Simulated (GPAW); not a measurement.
# Angle-resolved view of bilayer T-SnSe2, part 4 of 4

How far below the vacuum do the levels of bilayer T-SnSe2 lie, and where along the normal do they sit? Spin–orbit coupling is left out of the bands unless a step names it.

GPAW 26.7.0; DFT, PBEsol, PAW datasets of GPAW, plane waves, scalar-relativistic.

So far, gap on the k-mesh (eV): step 2 (the crystal that the slab is cut from) 0.653.

## Step 4: Bands by layer (continued)

Peaks of A(k,E) at the labelled points: for each region the eleven nearest the zero at most, each over 6 % of that point's highest, and the highest may be left out; weight and spread sum the levels within three half widths or 0.3 eV, so near peaks share levels. Peaks of the spectral function, the first 40 of 81 rows:

| point | weight on | E (eV) | A (1/eV) | weight near the peak | rms spread of levels (eV) |
| --- | --- | --- | --- | --- | --- |
| K | total | -7.27 | 4.193 | 2 | 0.02 |
| K | total | -3.97 | 5.484 | 5 | 0.177 |
| K | total | -3.67 | 6.699 | 6 | 0.233 |
| K | total | -1.29 | 4.514 | 2 | 0 |
| K | total | -0.63 | 4.506 | 2 | 0 |
| K | total | 1.45 | 2.294 | 1 | 0 |
| K | total | 2.09 | 2.287 | 1 | 0 |
| K | top | -7.27 | 1.588 | 0.758 | 0.02 |
| K | top | -3.97 | 1.664 | 1.554 | 0.172 |
| K | top | -3.67 | 2.156 | 1.834 | 0.226 |
| K | top | -1.29 | 1.352 | 0.6 | 0 |
| K | top | -0.63 | 1.27 | 0.561 | 0 |
| K | top | 1.45 | 0.708 | 0.307 | 0 |
| K | top | 2.09 | 0.751 | 0.33 | 0 |
| K | middle | -7.27 | 1.018 | 0.483 | 0.02 |
| K | middle | -3.97 | 2.156 | 1.892 | 0.185 |
| K | middle | -3.65 | 2.408 | 2.333 | 0.244 |
| K | middle | -1.29 | 1.81 | 0.799 | 0 |
| K | middle | -0.63 | 1.966 | 0.878 | 0 |
| K | middle | 1.45 | 0.879 | 0.385 | 0 |
| K | middle | 2.09 | 0.786 | 0.341 | 0 |
| Γ | total | -5.99 | 2.31 | 1 | 0 |
| Γ | total | -5.49 | 2.32 | 1 | 0 |
| Γ | total | -1.73 | 2.402 | 1 | 0 |
| Γ | total | -0.57 | 10.49 | 7 | 0.184 |
| Γ | total | -0.15 | 8.926 | 8 | 0.212 |
| Γ | total | 1.31 | 2.403 | 1 | 0 |
| Γ | total | 2.13 | 2.419 | 1 | 0 |
| Γ | total | 2.99 | 4.165 | 2 | 0.039 |
| Γ | total | 4.53 | 6.782 | 4 | 0.077 |
| Γ | top | -5.99 | 0.775 | 0.333 | 0 |
| Γ | top | -5.49 | 0.842 | 0.366 | 0 |
| Γ | top | -1.73 | 0.674 | 0.279 | 0 |
| Γ | top | -0.57 | 3.038 | 2.1 | 0.187 |
| Γ | top | -0.17 | 2.546 | 2.26 | 0.206 |
| Γ | top | 1.31 | 0.801 | 0.337 | 0 |
| Γ | top | 2.13 | 0.835 | 0.35 | 0 |
| Γ | top | 2.99 | 1.219 | 0.579 | 0.039 |
| Γ | top | 4.53 | 2.513 | 1.485 | 0.077 |
| Γ | middle | -5.99 | 0.76 | 0.333 | 0 |

The planar mean, electrostatic potential oscillates, so the rows of the table below give means over windows of 1 Å about each position, cut where the curve ends. Its maxima inside the range that stand out by 2 % of the span (Å: eV): 8.2: -3.79, 9.9: -3.71, 12.1: 5.09, 14.3: -3.71, 16.0: -3.79. Its minima: 7.5: -13.9, 9.1: -14.3, 10.6: -13.9, 13.6: -13.9, 15.1: -14.3, 16.7: -13.9.

From the valence-band maximum. The planar mean, electrostatic potential by z; means over each step:

z (Å), planar mean, electrostatic potential (eV) and a bar from the least value:
```
        0        6.0 ##############################
        1        6.0 ##############################
        2        6.0 ##############################
        3        6.0 ##############################
        4        6.0 ##############################
        5        5.9 ##############################
        6        5.2 #############################
        7       -4.8 ###########
        8       -7.0 ########
        9      -11.4 
       10       -6.6 ########
       11       -5.8 ##########
       12        4.6 ############################
       13       -2.5 ###############
       14       -8.0 ######
       15      -11.0 #
       16       -6.2 #########
       17       -7.7 ######
       18        4.6 ############################
       19        5.9 ##############################
       20        6.0 ##############################
       21        6.0 ##############################
       22        6.0 ##############################
       23        6.0 ##############################
       24        6.0 ##############################
```

The DOS has structure finer than the step of the table below, so its rows give means over 0.5 eV, whole bins alone (the curve runs from -22.5 to 5.13 eV). Peaks (eV: height): -21.07: 85.7, -11.67: 10.9, -0.57: 11.0.

Table of DOS by E, zero at the valence-band maximum; means over each step:

| E (eV) | DOS (states/eV/cell) |
| --- | --- |
| -22.0 | 0 |
| -21.5 | 2.09 |
| -21.0 | 37.9 |
| -20.5 | 0.0314 |
| -20.0 | 0 |
| -19.5 | 0 |
| -19.0 | 0 |
| -18.5 | 0 |
| -18.0 | 0 |
| -17.5 | 0 |
| -17.0 | 0 |
| -16.5 | 0 |
| -16.0 | 0 |
| -15.5 | 0 |
| -15.0 | 0 |
| -14.5 | 0 |
| -14.0 | 0.0742 |
| -13.5 | 1.30 |
| -13.0 | 1.75 |
| -12.5 | 2.72 |
| -12.0 | 6.11 |
| -11.5 | 4.04 |
| -11.0 | 0 |
| -10.5 | 0 |
| -10.0 | 0 |
| -9.5 | 0 |
| -9.0 | 0 |
| -8.5 | 0 |
| -8.0 | 0 |
| -7.5 | 0.436 |
| -7.0 | 3.30 |
| -6.5 | 1.84 |
| -6.0 | 1.88 |
| -5.5 | 0.539 |
| -5.0 | 0.0801 |
| -4.5 | 2.00 |
| -4.0 | 3.19 |
| -3.5 | 2.72 |
| -3.0 | 3.78 |
| -2.5 | 4.96 |
| -2.0 | 3.56 |
| -1.5 | 3.73 |
| -1.0 | 5.55 |
| -0.5 | 8.36 |
| 0.0 | 2.08 |
| 0.5 | 0.143 |
| 1.0 | 1.27 |
| 1.5 | 2.71 |
| 2.0 | 3.05 |
| 2.5 | 0.834 |
| 3.0 | 0.0682 |
| 3.5 | 0.499 |
| 4.0 | 2.41 |
| 4.5 | 4.51 |

Electrostatic potential energy averaged over the atom's compensation charge by atom:

| atom | electrostatic potential energy averaged over the atom's compensation charge (eV) |
| --- | --- |
| Se1 | -181 |
| Sn2 | -104 |
| Se3 | -182 |
| Se4 | -182 |
| Sn5 | -104 |
| Se6 | -181 |

States with weight above 0.08 nearest the zero at K of the zone, within the window kept, -7.3 to 4.8 eV (levels that the program groups as degenerate share a row):

| E (eV) | weight, total | weight, top | weight, middle |
| --- | --- | --- | --- |
| -7.28 | 1.00 | 0.38 | 0.25 |
| -7.24 | 1.00 | 0.38 | 0.23 |
| -3.98 | 2.00 | 0.59 | 0.81 |
| -3.68 | 2.00 | 0.69 | 0.61 |
| -3.55 | 1.00 | 0.27 | 0.47 |
| -3.33 | 1.00 | 0.28 | 0.44 |
| -1.28 | 2.00 | 0.60 | 0.80 |
| -0.62 | 2.00 | 0.56 | 0.88 |
| 1.46 | 1.00 | 0.31 | 0.39 |
| 2.09 | 1.00 | 0.33 | 0.34 |

States with weight above 0.08 nearest the zero at Γ of the zone, within the window kept, -7.3 to 4.8 eV (levels that the program groups as degenerate share a row):

| E (eV) | weight, total | weight, top | weight, middle |
| --- | --- | --- | --- |
| -1.73 | 1.00 | 0.28 | 0.44 |
| -0.68 | 1.00 | 0.32 | 0.35 |
| -0.59 | 2.00 | 0.49 | 1.02 |
| -0.53 | 2.00 | 0.65 | 0.70 |
| -0.19 | 2.00 | 0.64 | 0.73 |
| -0.10 | 2.00 | 0.48 | 1.03 |
| 1.32 | 1.00 | 0.34 | 0.33 |
| 2.13 | 1.00 | 0.35 | 0.30 |
| 2.96 | 1.00 | 0.32 | 0.35 |
| 3.04 | 1.00 | 0.26 | 0.49 |

States with weight above 0.08 nearest the zero at M of the zone, within the window kept, -7.3 to 4.8 eV (levels that the program groups as degenerate share a row):

| E (eV) | weight, total | weight, top | weight, middle |
| --- | --- | --- | --- |
| -2.73 | 1.00 | 0.28 | 0.44 |
| -2.41 | 1.00 | 0.30 | 0.40 |
| -2.30 | 1.00 | 0.34 | 0.33 |
| -2.21 | 1.00 | 0.34 | 0.32 |
| -1.05 | 1.00 | 0.28 | 0.43 |
| -0.72 | 1.00 | 0.31 | 0.37 |
| -0.54 | 1.00 | 0.27 | 0.46 |
| -0.30 | 1.00 | 0.25 | 0.50 |
| 0.65 | 1.00 | 0.33 | 0.35 |
| 0.94 | 1.00 | 0.34 | 0.32 |

The largest force component on a free atom is 0.035 eV/Å, a little over the usual target of 0.03 eV/Å.

## Step 5: Summary of results

```json
{
 "ionisation potential": "5.97 eV",
 "electron affinity (Kohn–Sham)": "5.33 eV"
}
```

What this shows: The valence top of bilayer T-SnSe2 lies 5.97 eV below the vacuum and the lowest empty level 5.33 eV. The gap on the path is indirect, from a point between Γ and M to M. The in-plane lattice is the parent's, not this functional's own, and band edges are sensitive to such strain. Spin–orbit coupling is left out, which matters for the heavy atoms here. The affinity uses the Kohn–Sham gap, which is too small, so the true affinity is lower and the true ionisation potential usually higher.

Measured cost of the runs behind these results (GPAW, PBEsol, SnSe2, cutoff 420 eV), all on 4 MPI ranks of Intel Xeon Platinum 8488C (Sapphire Rapids), shared host:

| run | atoms | k-mesh | dense mesh | wall time |
| --- | --- | --- | --- | --- |
| SCF and bands | 3 | 12×12×6 | 12×12×6 | 67 s |
| relaxation | 6 | 6×6×1 | – | 49 s |
| SCF and bands | 6 | 12×12×1 | – | 2.1 min |

[Logs are printed without paths, hosts, clocks, repeated set-up lines and the standing remarks that a program may print on its own settings, such as how far it seeks lower states.]

[Hosts, paths, dates, database ids (printed as entryN), source tags and the programs' standing remarks are cut or masked in the printed files.]

[Maps of the electrostatic potential energy from the unnamed code leave out the sawtooth potential of an applied field or a dipole correction, so their vacuum need not be flat; work functions include it.]
